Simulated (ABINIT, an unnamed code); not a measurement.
# Excitons of PbF2 (Fluorocronite): kernels and approximations, part 3 of 3

How far does the k mesh set the exciton binding of PbF2 (Fluorocronite)?

ABINIT 10.8.3 and the unnamed code; LDA and many-body steps on it, plane waves. Known limits of the many-body steps: not at the basis limit; exchange with frozen shells missing; no spin-orbit coupling; coarse k mesh; bindings not settled in the k mesh.

So far. Step 8 (Dielectric constant by perturbation theory): The field response gives a mean ε∞ of 3.40, which the model screening below takes as its input. Step 10 (Empty states on the mesh, 6×6×6 mesh, 29 bands): On this mesh the gap is 4.295 eV.

The database entry behind the starting cell differs from later determinations by our own check (0.1 to 0.3 % short, probably kX units), so it need not match the best structure at ambient conditions.

## 11. Denser, shifted k mesh (6×6×6)

This step: Bethe-Salpeter equation on LDA with a scissors shift, plane waves, norm-conserving pseudopotentials.

run.abi

```
acell 3*1.0 Angstrom
rprim 
  -0.000000000000 2.963660000000 2.963660000000
  2.963660000000 0.000000000000 2.963660000000
  2.963660000000 2.963660000000 -0.000000000000
ntypat 2
znucl 82 9
natom 3
typat 1 2 2
xred 
  0.000000000000 0.000000000000 0.000000000000
  0.250000000000 0.250000000000 0.250000000000
  0.750000000000 0.750000000000 0.750000000000
pp_dirpath "pseudos"
pseudos "Pb.upf, F.upf"
ecut 36
ngkpt 6 6 6
nshiftk 1
shiftk 0.11 0.21 0.31
kptopt 3
chksymbreak 0
istwfk *1
occopt 1
irdwfk 1
optdriver 99
bs_calctype 1
mbpt_sciss 2.123 eV
bs_loband 8
nband 18
bs_exchange_term 1
bs_coulomb_term 21
bs_coupling 0
bs_algorithm 2
bs_freq_mesh 0 13 0.1 eV
zcut 0.15 eV
ecuteps 3
ecutwfn 18
inclvkb 2
mdf_epsinf 3.4
irdden 1
bs_haydock_niter 300
bs_haydock_tol -0.02 0
indata_prefix "in"
outdata_prefix "out"
tmpdata_prefix "tmp"
```

Command:

```
$ OMP_NUM_THREADS=1 mpirun -n 4 abinit run.abi > log
```

Numbers of over 12 decimals in the logs are rounded to 6 here.

Log:

```text
.Version 10.8.3 of ABINIT. v10.8.2 released Aug 2026.

 Symmetries : space group Fm -3 m (#225); Bravais cF (face-center cubic)
[... echo of the input left out ...]
== DATASET  1 ==================================================================
-   mpi_nproc: 4, omp_nthreads: 1 (-1 if OMP is not activated)

--- !DatasetInfo
iteration_state: {dtset: 1, }
dimensions: {natom: 3, nkpt: 216, mband: 18, nsppol: 1, nspinor: 1, nspden: 1, mpw: 1303, }
cutoff_energies: {ecut:  18.0, pawecutdg:  -1.0, }
[...]
0.1000   3.3349   0.0015   2.7960   0.0006   3.1604   0.0012
   0.2000   3.3364   0.0031   2.7967   0.0013   3.1616   0.0024
[...]
0.8000   3.3678   0.0128   2.8097   0.0053   3.1858   0.0098
   0.9000   3.3768   0.0145   2.8135   0.0060   3.1928   0.0112

== END DATASET(S) ==============================================================
================================================================================

 -outvars: echo values of variables after computation  --------
           etotal      0.0000000000E+00
            nband          18
             nkpt         216
          spgroup         225
 [... the other variables as echoed above ...]

 Calculation completed.
```

This step gave:

```yaml
direct_gap_of_the_transition_levels: 6.580 eV
transitions_in_the_window: 6048
coulomb_term_of_one_mesh_cell: 0.5375 eV
```

The ε₂ has structure finer than the step of the table below, so its rows give means over 0.25 eV, whole bins alone (the curve runs from 0 to 13 eV). Peaks (eV: height): BSE 6.100: 11.2, 7.200: 5.55, 8.300: 5.26, 12.100: 2.81; no electron-hole interaction 7.500: 5.41, 9.100: 5.57, 9.900: 5.81, 11.400: 4.18; Kohn-Sham, no shift 5.300: 5.39, 7.000: 5.53, 7.700: 5.82, 9.300: 4.18.

Mean over the three Cartesian directions of q; broadening 0.15 eV; transition window only. Limits: finite bands, cutoff and mesh; exchange with frozen shells missing; no spin-orbit coupling; exciton not shown settled in the k mesh. Table of ε₂ by photon energy; means over each step:

| photon energy (eV) | BSE | no electron-hole interaction | Kohn-Sham, no shift |
| --- | --- | --- | --- |
| 0.25 | 0.00300 | 0.0016 | 0.00385 |
| 0.50 | 0.00604 | 0.00327 | 0.00780 |
| 0.75 | 0.00921 | 0.00495 | 0.0120 |
| 1.00 | 0.0125 | 0.00670 | 0.0163 |
| 1.25 | 0.0161 | 0.00847 | 0.0211 |
| 1.50 | 0.0199 | 0.0104 | 0.0263 |
| 1.75 | 0.0241 | 0.0124 | 0.0323 |
| 2.00 | 0.0288 | 0.0146 | 0.0392 |
| 2.25 | 0.0342 | 0.0169 | 0.0474 |
| 2.50 | 0.0404 | 0.0195 | 0.0573 |
| 2.75 | 0.0477 | 0.0223 | 0.0696 |
| 3.00 | 0.0564 | 0.0255 | 0.0857 |
| 3.25 | 0.0672 | 0.0292 | 0.107 |
| 3.50 | 0.0807 | 0.0334 | 0.138 |
| 3.75 | 0.0980 | 0.0383 | 0.186 |
| 4.00 | 0.121 | 0.0440 | 0.273 |
| 4.25 | 0.153 | 0.0509 | 0.485 |
| 4.50 | 0.200 | 0.0593 | 0.986 |
| 4.75 | 0.274 | 0.0699 | 2.12 |
| 5.00 | 0.403 | 0.0835 | 3.87 |
| 5.25 | 0.665 | 0.102 | 5.25 |
| 5.50 | 1.38 | 0.127 | 4.77 |
| 5.75 | 4.37 | 0.165 | 3.44 |
| 6.00 | 9.91 | 0.228 | 3.13 |
| 6.25 | 8.29 | 0.357 | 3.66 |
| 6.50 | 3.86 | 0.706 | 3.93 |
| 6.75 | 3.24 | 1.44 | 4.65 |
| 7.00 | 4.12 | 2.99 | 5.36 |
| 7.25 | 4.70 | 4.74 | 4.59 |
| 7.50 | 3.32 | 5.25 | 4.72 |
| 7.75 | 3.57 | 4.02 | 5.67 |
| 8.00 | 4.04 | 3.15 | 4.84 |
| 8.25 | 4.99 | 3.39 | 3.23 |
| 8.50 | 4.58 | 3.82 | 2.48 |
| 8.75 | 3.66 | 4.16 | 2.48 |
| 9.00 | 4.03 | 5.20 | 2.97 |
| 9.25 | 3.27 | 5.06 | 3.96 |
| 9.50 | 1.93 | 4.39 | 3.50 |
| 9.75 | 1.67 | 5.37 | 2.39 |
| 10.00 | 1.81 | 5.44 | 2.04 |
| 10.25 | 1.73 | 4.00 | 1.86 |
| 10.50 | 1.39 | 2.72 | 1.57 |
| 10.75 | 1.17 | 2.42 | 1.87 |
| 11.00 | 1.23 | 2.64 | 1.92 |
| 11.25 | 1.06 | 3.53 | 1.67 |
| 11.50 | 1.00 | 3.92 | 1.17 |
| 11.75 | 1.17 | 2.89 | 0.995 |
| 12.00 | 2.16 | 2.12 | 0.943 |
| 12.25 | 1.95 | 2.00 | 0.855 |
| 12.50 | 1.22 | 1.67 | 1.06 |
| 12.75 | 1.04 | 1.67 | 1.47 |

## 12. Empty states on the mesh, 8×8×8 mesh, 29 bands

This step: DFT, LDA, plane waves, norm-conserving pseudopotentials.

run.abi

```
acell 3*1.0 Angstrom
rprim 
  -0.000000000000 2.963660000000 2.963660000000
  2.963660000000 0.000000000000 2.963660000000
  2.963660000000 2.963660000000 -0.000000000000
ntypat 2
znucl 82 9
natom 3
typat 1 2 2
xred 
  0.000000000000 0.000000000000 0.000000000000
  0.250000000000 0.250000000000 0.250000000000
  0.750000000000 0.750000000000 0.750000000000
pp_dirpath "pseudos"
pseudos "Pb.upf, F.upf"
ecut 36
ngkpt 8 8 8
nshiftk 1
shiftk 0.11 0.21 0.31
kptopt 3
chksymbreak 0
iscf -2
irdden 1
istwfk *1
nband 29
nbdbuf 4
tolwfr 1e-09
nstep 60
prtvol 0
indata_prefix "in"
outdata_prefix "out"
tmpdata_prefix "tmp"
```

Log:

```text
.Version 10.8.3 of ABINIT. v10.8.2 released Aug 2026.

 Symmetries : space group Fm -3 m (#225); Bravais cF (face-center cubic)
[... echo of the input left out ...]
== DATASET  1 ==================================================================
-   mpi_nproc: 4, omp_nthreads: 1 (-1 if OMP is not activated)

--- !DatasetInfo
iteration_state: {dtset: 1, }
dimensions: {natom: 3, nkpt: 512, mband: 29, nsppol: 1, nspinor: 1, nspden: 1, mpw: 3683, }
cutoff_energies: {ecut:  36.0, pawecutdg:  -1.0, }
[...]
-0.06821   -0.06814   -0.06754   -0.04941   -0.04903   -0.04818    0.26365    0.26596
   0.26602    0.40370    0.56828    0.57076    0.65608    0.65712    0.65732    0.66427
   0.66475    0.66776    0.93094    0.93368    1.01387
 prteigrs : prtvol=0 or 1, do not print more k-points.

== END DATASET(S) ==============================================================
================================================================================

 -outvars: echo values of variables after computation  --------
            nband          29
             nkpt         512
          spgroup         225
 [... the other variables as echoed above ...]

 Calculation completed.
```

Numbers from this step:

- gap: 4.278 eV
- k of the valence top: -0.2362, 0.2763, -0.4612
- k of the conduction bottom: 0.0138, -0.4737, -0.4612
- least direct gap: 4.443 eV
- k points computed: 512
- lowest point of the top converged band, above the valence top: 17.48 eV

On this mesh the gap is 4.278 eV.

## 13. Denser, shifted k mesh (8×8×8)

This step: Bethe-Salpeter equation on LDA with a scissors shift, plane waves, norm-conserving pseudopotentials.

run.abi: that of step 12 with these lines changed.

```diff
@@ -21,10 +21,23 @@
 chksymbreak 0
-iscf -2
+istwfk *1
+occopt 1
+irdwfk 1
+optdriver 99
+bs_calctype 1
+mbpt_sciss 2.123 eV
+bs_loband 12
+nband 18
+bs_exchange_term 1
+bs_coulomb_term 21
+bs_coupling 0
+bs_algorithm 2
+bs_freq_mesh 0 13 0.1 eV
+zcut 0.15 eV
+ecuteps 3
+ecutwfn 18
+inclvkb 2
+mdf_epsinf 3.4
 irdden 1
-istwfk *1
-nband 29
-nbdbuf 4
-tolwfr 1e-09
-nstep 60
-prtvol 0
+bs_haydock_niter 300
+bs_haydock_tol -0.02 0
 indata_prefix "in"
```

Log:

```text
.Version 10.8.3 of ABINIT. v10.8.2 released Aug 2026.

 Symmetries : space group Fm -3 m (#225); Bravais cF (face-center cubic)
[... echo of the input left out ...]
== DATASET  1 ==================================================================
-   mpi_nproc: 4, omp_nthreads: 1 (-1 if OMP is not activated)

--- !DatasetInfo
iteration_state: {dtset: 1, }
dimensions: {natom: 3, nkpt: 512, mband: 18, nsppol: 1, nspinor: 1, nspden: 1, mpw: 1307, }
cutoff_energies: {ecut:  18.0, pawecutdg:  -1.0, }
[...]
0.1000   2.8055   0.0014   2.3628   0.0006   2.6576   0.0010
   0.2000   2.8069   0.0027   2.3634   0.0011   2.6586   0.0020
[...]
0.8000   2.8344   0.0113   2.3745   0.0045   2.6790   0.0083
   0.9000   2.8424   0.0128   2.3776   0.0051   2.6849   0.0094

== END DATASET(S) ==============================================================
================================================================================

 -outvars: echo values of variables after computation  --------
           etotal      0.0000000000E+00
            nband          18
             nkpt         512
          spgroup         225
 [... the other variables as echoed above ...]

 Calculation completed.
```

Numbers from this step:

| Item | Value |
| --- | --- |
| direct gap of the transition levels | 6.566 eV |
| transitions in the window | 6144 |
| Coulomb term of one mesh cell | 0.4031 eV |

Mean over the three Cartesian directions of q; broadening 0.15 eV; transition window only. Limits: finite bands, cutoff and mesh; exchange with frozen shells missing; no spin-orbit coupling; exciton not shown settled in the k mesh. Table of ε₂ by photon energy; read off at these points:

| photon energy (eV) | BSE | no electron-hole interaction | Kohn-Sham, no shift |
| --- | --- | --- | --- |
| 0.000 | 0 | 0 | 0 |
| 0.250 | 0.0025 | 0.0014 | 0.00340 |
| 0.500 | 0.0051 | 0.0028 | 0.0069 |
| 0.750 | 0.00775 | 0.0042 | 0.0105 |
| 1.000 | 0.0106 | 0.0057 | 0.0144 |
| 1.250 | 0.0136 | 0.0072 | 0.0186 |
| 1.500 | 0.0168 | 0.0088 | 0.0233 |
| 1.750 | 0.0204 | 0.0106 | 0.0287 |
| 2.000 | 0.0244 | 0.0125 | 0.0349 |
| 2.250 | 0.0290 | 0.0145 | 0.0423 |
| 2.500 | 0.0343 | 0.0168 | 0.0514 |
| 2.750 | 0.0406 | 0.0193 | 0.0629 |
| 3.000 | 0.0481 | 0.0221 | 0.0777 |
| 3.250 | 0.0574 | 0.0254 | 0.0981 |
| 3.500 | 0.0689 | 0.0291 | 0.127 |
| 3.750 | 0.084 | 0.0335 | 0.173 |
| 4.000 | 0.104 | 0.0387 | 0.251 |
| 4.250 | 0.131 | 0.0450 | 0.438 |
| 4.500 | 0.171 | 0.0527 | 0.958 |
| 4.750 | 0.233 | 0.0625 | 2.04 |
| 5.000 | 0.337 | 0.0751 | 3.74 |
| 5.250 | 0.543 | 0.0922 | 5.57 |
| 5.300 | 0.601 | 0.0961 | 5.69 |
| 5.500 | 1.02 | 0.116 | 4.62 |
| 5.750 | 2.91 | 0.152 | 3.08 |
| 6.000 | 9.92 | 0.210 | 2.78 |
| 6.200 | 10.3 | 0.293 | 3.12 |
| 6.250 | 9.25 | 0.328 | 3.28 |
| 6.500 | 3.62 | 0.642 | 3.67 |
| 6.750 | 2.83 | 1.49 | 4.36 |
| 7.000 | 2.53 | 2.68 | 4.78 |
| 7.250 | 3.26 | 4.96 | 3.84 |
| 7.400 | 4.43 | 5.68 | 3.74 |
| 7.500 | 4.28 | 5.47 | 4.24 |
| 7.700 | 3.62 | 4.11 | 5.10 |
| 7.750 | 3.78 | 3.76 | 4.84 |
| 8.000 | 4.11 | 2.78 | 3.15 |
| 8.250 | 3.77 | 2.94 | 1.86 |
| 8.500 | 3.76 | 3.58 | 1.55 |
| 8.750 | 3.21 | 3.92 | 1.68 |
| 9.000 | 1.98 | 4.77 | 1.99 |
| 9.250 | 1.43 | 4.32 | 2.48 |
| 9.500 | 1.28 | 3.69 | 2.23 |
| 9.750 | 1.12 | 4.98 | 1.29 |
| 9.800 | 1.10 | 5.14 | 1.21 |
| 10.000 | 1.14 | 4.06 | 0.999 |
| 10.250 | 1.18 | 2.38 | 0.758 |
| 10.500 | 1.18 | 1.58 | 0.628 |
| 10.750 | 1.14 | 1.62 | 0.522 |
| 11.000 | 1.04 | 1.77 | 0.414 |
| 11.250 | 0.912 | 2.30 | 0.364 |
| 11.500 | 0.637 | 2.54 | 0.357 |
| 11.750 | 0.459 | 1.66 | 0.339 |
| 12.000 | 0.382 | 1.13 | 0.292 |
| 12.250 | 0.318 | 0.858 | 0.234 |
| 12.500 | 0.276 | 0.683 | 0.199 |
| 12.750 | 0.245 | 0.569 | 0.186 |
| 13.000 | 0.239 | 0.464 | 0.166 |

## 14. Screening cutoff above the file's

run.abi: that of step 13 with these lines changed.

```diff
@@ -16,6 +16,6 @@
 ecut 36
-ngkpt 8 8 8
+ngkpt 4 4 4
 nshiftk 1
-shiftk 0.11 0.21 0.31
-kptopt 3
+shiftk 0 0 0
+kptopt 1
 chksymbreak 0
@@ -27,17 +27,14 @@
 mbpt_sciss 2.123 eV
-bs_loband 12
-nband 18
+bs_loband 11
+nband 16
 bs_exchange_term 1
-bs_coulomb_term 21
+bs_coulomb_term 11
 bs_coupling 0
-bs_algorithm 2
-bs_freq_mesh 0 13 0.1 eV
+bs_algorithm 1
+bs_freq_mesh 0 10 0.1 eV
 zcut 0.15 eV
-ecuteps 3
+ecuteps 13.2
 ecutwfn 18
 inclvkb 2
-mdf_epsinf 3.4
-irdden 1
-bs_haydock_niter 300
-bs_haydock_tol -0.02 0
+irdscr 1
 indata_prefix "in"
```

Log:

```text
.Version 10.8.3 of ABINIT. v10.8.2 released Aug 2026.

 Symmetries : space group Fm -3 m (#225); Bravais cF (face-center cubic)
[... echo of the input left out ...]
== DATASET  1 ==================================================================
-   mpi_nproc: 4, omp_nthreads: 1 (-1 if OMP is not activated)

--- !DatasetInfo
iteration_state: {dtset: 1, }
dimensions: {natom: 3, nkpt: 8, mband: 16, nsppol: 1, nspinor: 1, nspden: 1, mpw: 1299, }
cutoff_energies: {ecut:  18.0, pawecutdg:  -1.0, }
electrons: {nelect:   2.80000000E+01, charge:   0.00000000E+00, occopt:   1.00000000E+00, tsmear:   1.00000000E-02, }

 Exciton: Calculation of dielectric properties by solving the Bethe-Salpeter equation
 in frequency domain and reciprocal space on a transitions basis set.
 Based on a program developed by L. Reining, V. Olevano, F. Sottile,
 S. Albrecht, and G. Onida. Incorporated in ABINIT by M. Giantomassi.

.Using double precision arithmetic ; gwpc =  8

[... cell and pseudopotentials left out ...]
--------------------------------------------------------------------------------

 ==== K-mesh for the wavefunctions ====
 Number of points in the irreducible wedge :     8
[... list of points left out ...]
 Together with 48 symmetry operations and time-reversal symmetry
 yields    64 points in the full Brillouin Zone.

 ==== Q-mesh for the screening function ====
 Number of points in the irreducible wedge :     8
[... list of points left out ...]
 Together with 48 symmetry operations and time-reversal symmetry
 yields    64 points in the full Brillouin Zone.

 vcoul_init : cutoff-mode = AUXILIARY_FUNCTION
 q-points for optical limit:   1
     1)      0.000010    0.000020    0.000030
 setmesh: FFT mesh size selected  =    24x   24x   24
[...]
average of density, n =  0.079588
 r_s =    1.4422
 omega_plasma =   27.2133 [eV]

. Writing resonant excitonic Hamiltonian on file out_BSR; file size=   0.00 [Gb].
 Direct diagonalization of the resonant excitonic Hamiltonian, Matrix size= 512
. Using LAPACK sequential version.
 Excitonic eigenvalues in eV up to n=   32
   5.72033   5.72379   5.74352   6.08634   6.09465   6.19042   6.23215   6.35207
   6.37757   6.38486   6.40345   6.43126   6.43602   6.43847   6.43882   6.44258
   6.44621   6.45552   6.45770   6.45805   6.45906   6.45979   6.46083   6.46439
   6.46558   6.48093   6.48164   6.48457   6.51488   6.51500   6.57756   6.82841

 First excitonic eigenvalue=    5.72 [eV]
 Last  excitonic eigenvalue=   12.23 [eV]

 GW  direct gap       6.55  0.00 [eV]
 EXC direct gap       5.72  0.00 [eV]
 EXC binding energy   0.83  0.00 [eV]

 Excitonic eigenvalues up to the GW energy gap [eV]
  1 (  5.72  0.00)
  2 (  5.72  0.00)
  3 (  5.74  0.00)
[...]
29 (  6.51  0.00)
 30 (  6.52  0.00)

 Macroscopic dielectric function:
 omega [eV] <KS_RPA_nlf>  <GW_RPA_nlf>  <BSE>
   0.0000   2.5794   0.0000   2.1766   0.0000   2.3825   0.0000
   0.1000   2.5798   0.0013   2.1768   0.0005   2.3828   0.0008
   0.2000   2.5811   0.0026   2.1773   0.0010   2.3836   0.0017
[...]
0.8000   2.6075   0.0108   2.1877   0.0042   2.4007   0.0069
   0.9000   2.6152   0.0123   2.1906   0.0047   2.4056   0.0079

 Writing KS-RPA macroscopic dielectric function without local fields to file: out_RPA_NLF_MDF
 Writing GW-RPA macroscopic dielectric function without local fields to file: out_GW_NLF_MDF
 Writing EXC Macroscopic dielectric function to file: out_EXC_MDF

== END DATASET(S) ==============================================================
================================================================================

 -outvars: echo values of variables after computation  --------
           etotal      0.0000000000E+00
            nband          16
             nkpt           8
          spgroup         225
 [... the other variables as echoed above ...]

 Calculation completed.
```

The run ended normally, though the input holds a fault or crude settings.

The fault put into this input: screening cutoff above the file's.

## 15. The runs together

| run | mesh | transitions | broadening (eV) | direct gap (eV) | lowest state (eV) | binding (eV) | mesh cell's term (eV) | tallest peak (eV) | height |
| --- | --- | --- | --- | --- | --- | --- | --- | --- | --- |
| excitons | 4×4×4 | 1792 | 0.15 | 6.548 | 5.714 | 0.834 | 0.837 | 9.00 | 6.44 |
| triplet (no exchange term) | 4×4×4 | 1152 | 0.15 | 6.548 | 5.611 | 0.937 | 0.837 | - | - |
| beyond Tamm-Dancoff | 4×4×4 | 1152 | 0.15 | 6.548 | 5.720 | 0.828 | 0.837 | 9.00 | 6.64 |
| model screening | 4×4×4 | 1792 | 0.15 | 6.548 | - | - | 0.806 | 9.00 | 6.51 |
| denser, shifted k mesh (6×6×6) | 6×6×6 | 6048 | 0.15 | 6.580 | - | - | 0.538 | 6.10 | 11.2 |
| denser, shifted k mesh (8×8×8) | 8×8×8 | 6144 | 0.15 | 6.566 | - | - | 0.403 | 6.20 | 10.3 |

## 16. Summary of results

- excitons: lowest state 5.714 eV (not settled in the k mesh)
- triplet (no exchange term): lowest state 5.611 eV (not settled in the k mesh)
- beyond Tamm-Dancoff: lowest state 5.720 eV (not settled in the k mesh)
- model screening: tallest peak 9.0 eV
- denser, shifted k mesh (6×6×6): tallest peak 6.1 eV
- denser, shifted k mesh (8×8×8): tallest peak 6.2 eV

**Reading.** On the 4×4×4 mesh the lowest exciton lies at 5.714 eV, 0.834 eV below the direct gap; one cell of the mesh carries a screened Coulomb term of 0.84 eV, so this binding is not shown settled. Triplet (no exchange term), against «excitons (4×4×4)»: the lowest state moves by −0.102 eV (keys changed: bs_loband, nband, bs_exchange_term and bs_freq_mesh). Triplets are dark. Beyond Tamm-Dancoff, against «excitons (4×4×4)»: the lowest state moves by +0.006 eV (keys changed: bs_loband, nband, bs_coupling and bs_freq_mesh). Model screening, against «excitons (4×4×4)»: the tallest peak stays (keys changed: bs_coulomb_term, bs_algorithm, irdscr, mdf_epsinf, irdden, bs_haydock_niter and bs_haydock_tol). Denser, shifted k mesh (6×6×6), against «model screening (4×4×4)»: the tallest peak goes from 9.00 eV to 6.10 eV (keys changed: ngkpt, shiftk, kptopt and ecuteps). Denser, shifted k mesh (8×8×8), against «denser, shifted k mesh (6×6×6)»: the tallest peak goes from 6.10 eV to 6.20 eV (keys changed: ngkpt, bs_loband and the band window). For «beyond Tamm-Dancoff» the program prints the energy to 0.01 eV alone, so further digits and smaller shifts mean nothing. A rigid shift treats all transitions alike. In the G0W0 table the openings from the upper filled bands to the empty bands at the same k run from +2.14 to +2.58 eV (median +2.37), where the shift is +2.12 eV, so peaks stand off by such differences. Lines within a few meV of each other can be one level split by numerical noise, or distinct levels. Screening is static and electronic alone, and only transitions inside the band window count. The 4×4×4 mesh is coarse for this cell, which bears on the long-range parts of exchange and screening. Where an edge is built on 6p states of lead, bismuth or thallium, scalar-relativistic gaps usually stand too wide, by a few tenths to over one eV. The norm-conserving file of at least one element keeps a d shell over frozen s and p shells of the same row. Exchange with those shells is missing from the self-energy, an error of 0.3 to 0.9 eV in cases checked, whose sign depends on which edge lies on those atoms. The many-body steps are scalar-relativistic: spin-orbit coupling is not in them.

[Paths, hosts, dates, memory and timing lines, banners, echoed tables and standing remarks are left out of the program output.]

[Logs are printed without paths, hosts, clocks, repeated set-up lines and the standing remarks that a program may print on its own settings, such as how far it seeks lower states.]

[Runs of the session that timed out or met a known fault of the program may be left out.]

[Hosts, paths, dates, database ids (printed as entryN), source tags and the programs' standing remarks are cut or masked in the printed files.]

[G0W0 gaps are taken among the corrected bands and points alone; a level outside them can change the order at an edge.]

[Where the unnamed code stands beside ABINIT at settings called matched, ABINIT's density can come from a denser mesh and the files from another edition; pairs whose starting gaps differed by over 0.03 eV were left out, so agreement reads better than it is.]
